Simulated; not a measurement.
# Bi2Se3: valence-band photoemission

Wanted: projected DOS of Bi2Se3, weighted into photoemission and X-ray emission spectra, at several levels of theory.

From the literature, measured:
- Band energy, Se-resolved valence DOS peak, binding energy below Fermi level: 1.7 eV (standing-wave HAXPES at 3000 eV; commercial crystal cleaved in situ, naturally electron doped; 300 K; broad feature from standing-wave decomposition, cross-section weighted; electron-doped crystal, theory shifted 0.4 eV to higher binding energy to match). “Orbital contributions in the element-resolved valence electronic structure of Bi2Se3”, 2021, arxiv:2108.01833.

Calculated with an electronic-structure code; DFT, r2SCAN, plane-wave PAW, default files, scalar-relativistic, in the first sound run; inputs show where later runs differ.

## Step 1: The starting structure

The structure is trigonal, space group R-3m (No. 166). Conventional cell: a = 4.143 Å, b = 4.143 Å, c = 28.636 Å, α = 90.00°, β = 90.00°, γ = 120.00°. Nearest to Bi lie 6 Se at 2.85 to 3.07 Å. Nearest to Se lie 3 Bi at 2.85 Å. Nearest to Se lie 6 Bi at 3.07 Å. Farther neighbours and most contacts between anions are not listed.

As a file:

```cif
data_structure
_symmetry_space_group_name_H-M 'P 1'
_symmetry_Int_Tables_number 1
_cell_length_a 9.8405
_cell_length_b 9.8405
_cell_length_c 9.8405
_cell_angle_alpha 24.304
_cell_angle_beta 24.304
_cell_angle_gamma 24.304
_cell_volume 141.89
loop_
_atom_site_label
_atom_site_type_symbol
_atom_site_fract_x
_atom_site_fract_y
_atom_site_fract_z
_atom_site_occupancy
Bi1 Bi 0.59920 0.59920 0.59920 1
Bi2 Bi 0.40080 0.40080 0.40080 1
Se3 Se 0.78830 0.78830 0.78830 1
Se4 Se 0.21170 0.21170 0.21170 1
Se5 Se 0.00000 0.00000 0.00000 1
```

## Step 2: The base run

The base run gives the projected DOS, from which the spectra are built. The DOS is taken on a denser mesh than the density.

Input file input.yaml:

```yaml
crystal:
  lattice:
    - [2.0715, 1.1959810826, 9.5453333333]
    - [-2.0715, 1.1959810826, 9.5453333333]
    - [0.0, -2.3919621653, 9.5453333333]
  atoms:
    - { symbol: Bi, position: [0.5992, 0.5992, 0.5992] }
    - { symbol: Bi, position: [0.4008, 0.4008, 0.4008] }
    - { symbol: Se, position: [0.7883, 0.7883, 0.7883] }
    - { symbol: Se, position: [0.2117, 0.2117, 0.2117] }
    - { symbol: Se, position: [0.0, 0.0, 0.0] }
kpoints:
  mp_grid: { grid: [8, 8, 8] }
  band_path:
    path:
      - [[0.0, 0.0, 0.0], [0.5, 0.5, 0.5], [0.822867, 0.177133, 0.5]]
      - [[0.5, -0.177133, 0.177133], [0.5, 0.0, 0.0], [0.0, 0.0, 0.0], [0.338566, -0.338566, 0.0]]
      - [[0.661434, 0.0, 0.338566], [0.5, 0.0, 0.5], [0.0, 0.0, 0.0]]
    npoints: 12
scf:
  occupations: { method: fermi_dirac, width: 0.02 }
  n_extra_bands: 14
hamiltonian:
  xc: r2scan
  pseudopotentials: { kind: paw }
output:
  forces: true
  stress: true
  dos:
    projected: true
    de: 0.05
    e_range: [-30, 12]
    nscf_kmesh: { grid: [12, 12, 12] }
  fatbands: true
  write_density: true
  write_potential: true
  elf: true
  volumetric_format: npy
```

Run with:

```console
> dft run input.yaml --threads 2 --pin off --max-ram 4096MiB --backend cpu --events-out ev --progress --plain --runs-dir out
```

Numbers of over 12 decimals in the logs are rounded to 6 here.

Log:

```text
basis.fft_grid_basis auto: the FFT boxes are laid along the combinations [[1, -1, 0], [0, 1, 0], [0, -1, 1]] of the cell's own vectors, 4.143, 9.840 and 4.143 Å long. The dense box has 32×72×32 points. Along the cell's own vectors, as sized, it would have 72×72×72, 5.06 times as many. Of the 12 symmetry operations that the crystal satisfies within crystal.symmetry.tolerance (time reversal apart; of a slab, those that [...]
scf.n_extra_bands = 14 over 39 filled bands (N_el = 78.0): the run solves 53 bands
Engine: dft, aarch64-unknown-linux-gnu
Pseudopotentials: kind: paw
Pseudopotential: Bi, paw, valence charge 15, recommended cutoff 500 eV (meta_gga), Bi.paw
Pseudopotential: Se, paw, valence charge 16, recommended cutoff 500 eV (meta_gga), Se.paw
Functional definition: r2SCAN
  parameter k0 = 0.174
  parameter k1 = 0.065
  parameter a1 = 4.9479
  exchange = r2scan_x(k0 = k0, k1 = k1, a1 = a1)
  correlation = r2scan_c
Crystal: 5 atoms, lattice volume = 141.890 Å³
Basis set: ecut = 500 eV, 3587 PW (Γ), FFT grids on a1−a2, a2, −a2+a3, exchange–correlation on 128×288×128 points (64 copies of the dense FFT grid, shifted against one another)
Bands: 53, of which v1, the nominal top of the filled ones, is band 39 counted from 1 (38 counted from 0)
Symmetry: 12 space group operations
Space group: R-3m (ITA 166), of the structure as read, at distance tolerance 5.2e-5 Å
k-points: 65 of 512
Non-local potential: Bi, projectors of the file, l = 0: 2, l = 1: 2, l = 2: 2, l = 3: 2
Non-local potential: Se, projectors of the file, l = 0: 2, l = 1: 2, l = 2: 3, l = 3: 1
PAW form: soft (Blöchl's): semilocal exchange-correlation on the pseudo side does not see the compensation charge
PAW frozen core: Bi, regenerated for the run's functional (the file was generated under x = pbe(κ = 0.804, μ = 0.219515), c = pbe(β = 0.066725))
PAW frozen core: Se, regenerated for the run's functional (the file was generated under x = pbe(κ = 0.804, μ = 0.219515), c = pbe(β = 0.066725))
PAW one-centre angular grid: Bi, 590 points (default); XC on 160 Gauss nodes
PAW one-centre angular grid: Se, 590 points (default); XC on 160 Gauss nodes
Initial density: superposition of atomic densities (neutral atoms: chi_scale 0, normalization atom), corrected by the library's trained network
Initial wavefunctions: pseudopotential atomic-orbital guess
Functional: x = r2scan, c = r2scan; τ floored in thin density (d = 2e-4 eV/Å³)
SCF iter   1: F=—  HF=-41258.587647 eV  |F-HF|=—  |Δ(HF+E_count)|=         —  Δρ=4.64e-3  dr2=5.95e-2  dr2_τ=1.19e-2  ethr=1.77e-3  ⟨swp⟩=7.6  Hψ=15448  notcnv=0  defer=147
preconditioner: auto → Resta (q_TF=auto, 2.469 Å⁻¹)  ε∞=2.8  [insulator: Δε(μ)=0.524 eV  Ē_g=12.293 eV  σ=0.020 eV  W_gap=1.00  n_scr=36 (ndim 8)  ℏωp=16.5 eV  f_vac=0.032  D(μ)=0.00/eV (n_scr^D=0)  ε∞_Penn≈2.8]
SCF iter   2: F=—  HF=-41258.596147 eV  |F-HF|=—  |Δ(HF+E_count)|=   8.50e-3  Δρ=2.20e-3  dr2=1.18e-2  dr2_τ=6.25e-4  ethr=7.63e-5  ⟨swp⟩=3.1  Hψ=5925  notcnv=0  defer=446
SCF iter   3: F=—  HF=-41258.596353 eV  |F-HF|=—  |Δ(HF+E_count)|=   2.07e-4  Δρ=1.28e-3  dr2=5.13e-3  dr2_τ=1.08e-4  ethr=1.51e-5  ⟨swp⟩=2.6  Hψ=4772  notcnv=0  defer=446
SCF iter   4: F=—  HF=-41258.596204 eV  |F-HF|=—  |Δ(HF+E_count)|=   1.49e-4  Δρ=4.64e-4  dr2=3.14e-4  dr2_τ=9.78e-6  ethr=6.58e-6  ⟨swp⟩=2.0  Hψ=3765  notcnv=0  defer=446
SCF iter   5: F=—  HF=-41258.596301 eV  |F-HF|=—  |Δ(HF+E_count)|=   9.72e-5  Δρ=1.51e-4  dr2=2.36e-5  dr2_τ=6.98e-7  ethr=4.02e-7  ⟨swp⟩=2.0  Hψ=3787  notcnv=0  defer=446
SCF iter   6: F=—  HF=-41258.596403 eV  |F-HF|=—  |Δ(HF+E_count)|=   1.01e-4  Δρ=2.59e-5  dr2=9.12e-7  dr2_τ=3.44e-8  ethr=3.03e-8  ⟨swp⟩=2.0  Hψ=4896  notcnv=0  defer=446
SCF iter   7: F=-41258.596403 eV  HF=-41258.596403 eV  |F-HF|=4.98e-8  |Δ(HF+E_count)|=   5.85e-7  Δρ=7.87e-6  dr2=8.88e-8  dr2_τ=5.89e-9  ethr=1.28e-10  ⟨swp⟩=17.6  Hψ=33061  notcnv=0
SCF 1 converged in 7 iterations: F = -41258.596403 eV  dr2 = 8.88e-8
  greatest PAW one-centre occupation: 1.000 electrons in one spin orbital (limit 2), on the Se atom at site 3 (counted from 0), in its partial waves of l = 2
NSCF: frozen V_eff on 87 k-points
NSCF: frozen V_eff on 189 k-points
SCF converged after 7 iterations
Free energy (F): -41258.596403 eV
Harris-Foulkes:  -41258.596403 eV  (|F-HF|=4.98e-8)
Internal energy: -41258.596403 eV  (E = F + TS)
E sigma→0 (E₀):  -41258.596403 eV
Entropy (-TS):   -0.000000 eV (-0.000 meV/atom)
Fermi energy:    9.162542 eV
--- Per-component energies (eV) ---
  E_band       = -1400.387577
  E_kinetic    = 956.162887
  E_local      = -10363.757469  (includes V_loc(G=0)·N_el)
  E_nonlocal   = -659.209925
  E_hartree    = 4615.615811
  E_xc         = -578.338140
  E_vxc        = -631.980911  (∫ρ·V_xc dr)
  E_paw        = -27151.148621  (= ΣΔE_a)
  E_vpaw       = 30.173370  (= ΣTr[D̂ρ^β])
  E_aug_tail   = -0.001150  (compensation charges beyond the density's cutoff)
  E_vtau       = 37.000401  (kinetic-family band-sum trace: ∫τ·v_τ [+ j·A + Jᵃ·Aᵃ] dr)
  E_ewald      = -8074.376580
  E_core_change = -3.543216  (= ΣΔE_core)
  E_smearing   = -0.000000  (= −TS)
  E_closure    = 0.000000  (closes the sum)
  Σ components = -41258.596403   (vs F -41258.596403, Δ=0.00e0)
--- Forces (eV/Å), atoms counted from 1 ---
  atom   1  Bi     0.00000000    -0.00000000     0.03189015
  atom   2  Bi     0.00000000     0.00000000    -0.03189015
  atom   3  Se     0.00000000     0.00000000    -0.07957010
  atom   4  Se     0.00000000    -0.00000000     0.07957010
  atom   5  Se    -0.00000000     0.00000000     0.00000000
  max |Σ_I F_I| component: 2.78e-17 eV/Å
--- Stress (GPa, compression-positive) ---
        1.340764       0.000000       0.000000
        0.000000       1.340764      -0.000000
        0.000000      -0.000000       1.528549
  P = ⅓ Tr σ = 1.4034 GPa (14.034 kbar)
--- Band table (eV; the first three rows and the last of 65) ---
  k-point 0: bands = [... 35 lower, 6.9016, 7.5686, 7.5686, 8.9195, 9.4060, 10.4531, 10.4531, 11.2716, ... 10 higher]
  k-point 1: bands = [... 35 lower, 7.4283, 7.4755, 7.8609, 8.1949, 10.2606, 10.8998, 10.9249, 11.2736, ... 10 higher]
  k-point 2: bands = [... 35 lower, 7.0475, 7.5248, 7.6699, 8.3593, 10.3524, 11.0921, 11.2672, 11.9248, ... 10 higher]
  k-point 64: bands = [... 35 lower, 7.3936, 7.3936, 7.4164, 8.5047, 9.7476, 10.7615, 10.7615, 11.2076, ... 10 higher]
```

Run time: 99 s. Hardware: 2 threads of Arm Neoverse V2, shared host; peak memory 1.4 GiB.

Numbers from this step:

```
free energy                                    : -41258.5964 eV
Fermi energy                                   : 9.163 eV
gap by band count                              : 0.4865 eV
symmetry operations                            : 12
pressure                                       : 1.403 GPa
zero of energy                                 : Fermi level
share of occupied states in no projected shell : 0.0037 of the occupied states in the window
DOS at the Fermi level                         : 0 states/eV/cell
gap on the path                                : 0.487 eV
```

The electronic bands at the labelled points (eV, zero at the Fermi level; v1 is the highest filled band, c1 the lowest empty one):

```
     point     v4     v3     v2     v1    c1    c2    c3    c4
         Γ  -2.26  -1.59  -1.59  -0.24  0.24  1.29  1.29  2.11
   halfway  -1.99  -1.67  -1.67  -0.47  0.44  1.42  1.42  2.08
         T  -1.77  -1.77  -1.75  -0.66  0.58  1.60  1.60  2.04
   halfway  -2.13  -2.05  -1.46  -1.27  1.82  2.27  2.44  2.62
        H2  -3.01  -2.24  -1.40  -1.00  1.66  2.22  2.84  3.81
jump to H0  -3.01  -2.24  -1.40  -1.00  1.66  2.22  2.84  3.81
   halfway  -2.79  -2.50  -2.00  -1.57  2.24  2.51  3.16  3.31
         L  -3.35  -2.50  -1.62  -0.83  0.84  1.85  2.98  3.14
   halfway  -2.12  -1.64  -1.49  -0.80  1.19  1.93  2.10  2.76
         Γ  -2.26  -1.59  -1.59  -0.24  0.24  1.29  1.29  2.11
   halfway  -2.97  -1.48  -0.95  -0.92  1.30  1.65  2.11  3.14
        S0  -3.36  -2.11  -1.54  -1.00  1.66  2.51  2.58  4.05
jump to S2  -3.36  -2.11  -1.54  -1.00  1.66  2.51  2.58  4.05
   halfway  -3.48  -1.63  -1.12  -0.83  1.32  1.54  2.12  3.90
         F  -2.21  -2.18  -2.03  -1.30  1.32  1.92  2.52  3.01
   halfway  -2.26  -1.83  -1.56  -1.30  1.55  2.21  2.23  2.75
         Γ  -2.26  -1.59  -1.59  -0.24  0.24  1.29  1.29  2.11
```

Of the projections kept (Bi s, Bi p, Se s, Se p, not projected), the largest for each band there; the rest of the weight can lie on other orbitals:

```
point         v4         v3         v2         v1         c1         c2         c3         c4
    Γ  Se p 0.82  Se p 0.98  Se p 0.98  Se p 0.85  Bi p 0.75  Bi p 0.80  Bi p 0.80  Bi p 0.64
    T  Se p 0.98  Se p 0.98  Se p 0.66  Se p 0.59  Bi p 0.52  Bi p 0.74  Bi p 0.74  Bi p 0.64
   H2  Se p 0.57  Se p 0.89  Se p 0.92  Se p 0.83  Bi p 0.56  Bi p 0.59  Bi p 0.51  Bi p 0.54
   H0  Se p 0.57  Se p 0.89  Se p 0.92  Se p 0.83  Bi p 0.56  Bi p 0.59  Bi p 0.51  Bi p 0.54
    L  Se p 0.71  Se p 0.93  Se p 0.98  Se p 0.84  Bi p 0.66  Bi p 0.67  Bi p 0.46  Bi p 0.46
    Γ  Se p 0.82  Se p 0.98  Se p 0.98  Se p 0.85  Bi p 0.75  Bi p 0.80  Bi p 0.80  Bi p 0.64
```

The DOS has structure finer than the step of the table below, so its rows give means over 2 eV, whole bins alone (the curve runs from -25.7 to 8.07 eV). Peaks (eV: height): total -24.2: 200; Se 4p -3.1: 3.47, -1.9: 4.04, -1.5: 4.06, -1.0: 4.66; Bi 6p -5.4: 0.977, -3.8: 1.58, 2.0: 3.26, 3.8: 2.25; Bi 6s -14.4: 0.489, -11.3: 3.02, -1.0: 0.558; Se 4s -13.1: 7.31.

Table of DOS by E, zero at the Fermi level; means over each step; values in states/eV/cell:

```
E (eV)   total    Se 4p    Bi 6p    Bi 6s    Se 4s    Bi 5d
   -24   10.00  0.00964   7.8e-4   5.6e-5  0.00585     9.98
   -22       0        0        0        0        0        0
   -20       0        0        0        0        0        0
   -18       0        0        0        0        0        0
   -16  0.0762  0.00197  0.00256   0.0273   0.0442        0
   -14    2.85   0.0629    0.279    0.380     2.12  0.00550
   -12   0.740   0.0813   0.0132    0.501    0.143   5.2e-4
   -10    1.32    0.129   0.0193    0.813    0.360   5.6e-4
    -8  0.0133   6.3e-4   4.0e-5  0.00689  0.00569        0
    -6   0.670    0.380    0.274  0.00183   0.0115   2.9e-4
    -4    3.86     2.50     1.22   0.0381   0.0753  0.00279
    -2    3.94     3.21    0.484    0.144   0.0545  0.00521
     0   0.622    0.451   0.0875   0.0556   0.0155   3.6e-4
     2    3.41     1.05     2.05   0.0216    0.125   9.1e-4
     4    2.87    0.937     1.32  0.00351   0.0279        0
     6    1.77   0.0698   0.0756   7.3e-4  0.00243        0
```

Simulated valence spectra by photon energy, shown to 13 eV, since a deeper line would dwarf them at some energies; the 100 % can be that line's tail at the edge; this run's widths, added to any smearing of the DOS itself: Gaussian 0.15 eV, Lorentzian 0.05 eV. Intensity against binding energy, zero at the Fermi level; values in % of the maximum within 13 eV:

```
binding energy (eV)  150 eV  1486.7 eV  2150 eV  5414.7 eV
               -1.0   0.314      0.330    0.339      0.261
               -0.5   0.473      0.489    0.499      0.379
                0.0   0.885      0.900    0.911      0.684
                0.5    9.25       9.26     9.34       7.06
                1.0    93.6       93.6     93.7       68.7
                1.5    93.3       92.2     91.4       63.7
                2.0    90.7       89.4     88.5       61.1
                2.5    68.4       68.3     69.2       52.4
                3.0    88.5       89.4     91.9       73.5
                3.5    82.6       83.7     86.3       69.7
                4.0    76.9       78.3     81.3       67.3
                4.5    62.9       64.5     67.2       56.3
                5.0    32.3       33.5     35.1       30.2
                5.5    34.3       35.5     37.6       33.0
                6.0    1.85       1.93     2.05       1.79
                6.5   0.558      0.599    0.640      0.565
                7.0   0.403      0.441    0.478      0.435
                7.5   0.356      0.394    0.433      0.412
                8.0   0.367      0.407    0.455      0.456
                8.5   0.493      0.534    0.609      0.655
                9.0    6.15       6.05     7.10       8.61
                9.5    13.5       13.5     15.8       19.4
               10.0    18.3       18.7     22.0       27.1
               10.5    52.7       55.3     65.2       81.2
               11.0    51.9       58.6     69.9       90.4
               11.5    15.0       18.2     21.9       28.9
               12.0    1.54       1.56     1.82       2.10
               12.5    2.82       2.52     2.90       3.20
```

Maxima picked by a test of local sharpness, so broad peaks and shoulders can be missing; peaks within 0.45 eV of a curve's cut are left out. Valence peaks, by row, the first 40 of 44 rows:

```
photon energy (eV)  binding energy (eV)  height (% of the maximum within 13 eV)  main shell  its share (%)
               150                 24.2                                    5827       Bi 5d          99.93
               150                13.15                                   268.7       Se 4s          95.87
               150                 11.3                                   52.89       Bi 6s          55.52
               150                10.85                                   59.42       Se 4s          45.35
               150                  5.4                                   37.56       Se 4p          74.47
               150                  4.2                                   76.21       Se 4p          78.87
               150                  3.8                                   91.04       Se 4p          79.02
               150                  3.1                                   94.33       Se 4p          81.68
               150                 1.95                                   94.36       Se 4p           92.5
               150                  1.6                                   97.06       Se 4p          93.31
               150                 1.05                                     100       Se 4p          90.58
              1487                 24.2                                   11485       Bi 5d          99.97
              1487                13.15                                   222.7       Se 4s          92.99
              1487                 11.3                                   63.31       Bi 6s          67.25
              1487                10.85                                   65.47       Bi 6s          55.63
              1487                  5.4                                   38.95       Se 4p          69.27
              1487                  4.2                                    77.7       Se 4p          74.64
              1487                  3.8                                   92.47       Se 4p          75.06
              1487                  3.1                                   95.34       Se 4p          77.97
              1487                 1.95                                   92.89       Se 4p          90.66
              1487                  1.6                                   95.68       Se 4p          91.32
              1487                 1.05                                     100       Se 4p           87.4
              2150                 24.2                                   13182       Bi 5d          99.97
              2150                13.15                                   255.2       Se 4s           92.5
              2150                 11.3                                   75.84       Bi 6s          70.82
              2150                10.85                                   77.96       Bi 6s          58.94
              2150                  5.4                                   41.17       Se 4p          63.18
              2150                  4.2                                   80.72       Se 4p          69.26
              2150                  3.8                                   95.88       Se 4p          69.78
              2150                  3.1                                   98.02       Se 4p          73.11
              2150                 1.95                                   91.88       Se 4p          88.36
              2150                  1.6                                   94.49       Se 4p          89.14
              2150                 1.05                                     100       Se 4p          84.25
              5415                 24.2                                   10696       Bi 5d          99.97
              5415                13.15                                   279.8       Se 4s           91.4
              5415                 11.3                                   99.79       Bi 6s             80
              5415                10.85                                     100       Bi 6s           68.3
              5415                  5.4                                   36.13       Bi 6p          50.69
              5415                  4.2                                   66.98       Se 4p          50.73
              5415                  3.8                                   79.04       Se 4p          51.44
```

(Continued in part 2 of 3.)

[Logs are printed without paths, hosts, clocks, repeated set-up lines and the standing remarks that a program may print on its own settings, such as how far it seeks lower states.]

[Hosts, paths, dates, database ids (printed as entryN), source tags and the programs' standing remarks are cut or masked in the printed files.]

[Maps of the electrostatic potential energy from the program leave out the sawtooth potential of an applied field or a dipole correction, so their vacuum need not be flat; work functions include it.]

[Peak lists hold at most the 14 tallest peaks of each spectrum; further lines can be left out.]
